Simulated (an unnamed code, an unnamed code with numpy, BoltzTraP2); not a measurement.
## InP: |S| of holes against n = N_ionised, fitted and tested on a withheld row

System: InP, 2 In and 2 P in the cell, space group P6_3mc. Cell as run: a = 4.111, b = 4.111, c = 6.755 Å, angles 90.0, 90.0, 120.0°, 4 atoms. From the study “What limits the mobility in InP”.

Method: DFT LDA, scalar-relativistic, plane waves, PAW (unnamed code). Settings shared by all rows: cutoff 420 eV. The relaxation-time mobilities include in-scattering, computed again from the inputs after a first pass without it. The continuum model cannot tell whether a carrier traps itself on a few atoms, as holes do in many halides and oxides. Two models stand side by side: the polaron model dresses the carrier and counts polar modes alone, while the relaxation-time model keeps the bare mass and adds acoustic and impurity scattering, so their mobilities need not agree. Hellwarth's formula also reads low where kT is well under the phonon energy, by about 3kT/2ħω. These are closed-form models on parabolic, isotropic bands, good for trends.

Parabolic valleys; elastic rates added, polar scattering with in-scattering (Rode's ladder).

Results; the value marked ? is withheld:

| n = N_ionised (cm⁻³) | \|S\| of holes (μV/K) |
| --- | --- |
| 1.000e15 | 1057 |
| 1.000e16 | 860 |
| 1.000e17 | 670 |
| 1.000e18 | 494 |
| 1.000e19 | ? |
| 1.000e20 | 146 |

Fit the rows given and predict the |S| of holes at n = N_ionised = 1.000e19 cm⁻³.

**Law.** For a non-degenerate semiconductor the Seebeck coefficient moves by (k/e) ln 10 = 198 μV/K for each decade of carriers, a straight line in log10 n. Only rows with |S| over 200 μV/K (a picked bound, near the onset of degeneracy) and past any maximum of |S| are used. In symbols, S = c0 + c1 log10 n, with |S| of holes in μV/K.

**Fit.** Least squares on 4 rows: the means are 16.5 for log10 n and 770.25 for the value; the sums about the means are Sxx = 5 and Sxy = -939.5. So c1 = Sxy/Sxx = -187.9 and c0 = 770.25 − c1 × 16.5 = 3870.6.

| n = N_ionised (cm⁻³) | log10 n | computed | fit | computed − fit |
| --- | --- | --- | --- | --- |
| 1.000e15 | 15 | 1057 | 1052.1 | 4.9 |
| 1.000e16 | 16 | 860 | 864.2 | -4.2 |
| 1.000e17 | 17 | 670 | 676.3 | -6.3 |
| 1.000e18 | 18 | 494 | 488.4 | 5.6 |

The slope is -188 μV/K a decade, 95 % of the non-degenerate 198.

**Prediction.** At n = N_ionised = 1.000e19 cm⁻³, log10 n = 19, so the law predicts 300.5 μV/K. The computed value is 321 μV/K, 20.5 above the prediction (6.8 % of it). The row lies beyond the fitted rows, so this is an extrapolation. The miss is 3.9 times the rms residual of the fit, 5.3.

Measured cost of this study's runs, whether or not they are used above (LDA, InP, 4 atoms), all on 2 threads of AMD EPYC 7B13 (Zen 3), shared host:

| program | run | k-mesh | cutoff | dense mesh | runs | wall time |
| --- | --- | --- | --- | --- | --- | --- |
| unnamed code | SCF | 6×6×4 | 420 eV | – | 1 | 1.7 s |
| unnamed code | cell relaxation | 12×12×6 | 420 eV | – | 3 | 13 to 33 s each |
| unnamed code | SCF, dense-mesh levels and bands, from a saved state | 12×12×6 | 420 eV | 18×18×10 | 1 | 24 s |
| unnamed code | SCF and states at listed k-points, from a saved state | 12×12×6 | 420 eV | – | 3 | 6.9 to 17 s each |
| BoltzTraP2 | BoltzTraP2 interpolation and integration | – | – | 18×18×10 | 1 | 5.8 s |
| unnamed code | relaxation of atoms and states at listed k-points | 6×6×4 | 420 eV | – | 6 | 4 to 9.8 s each |
| unnamed code | DFPT phonons | 12×12×6 | 420 eV | – | 1 | 4.1 min |

[Hosts, paths, dates, database ids (printed as entryN), source tags and the programs' standing remarks are cut or masked in the printed files.]
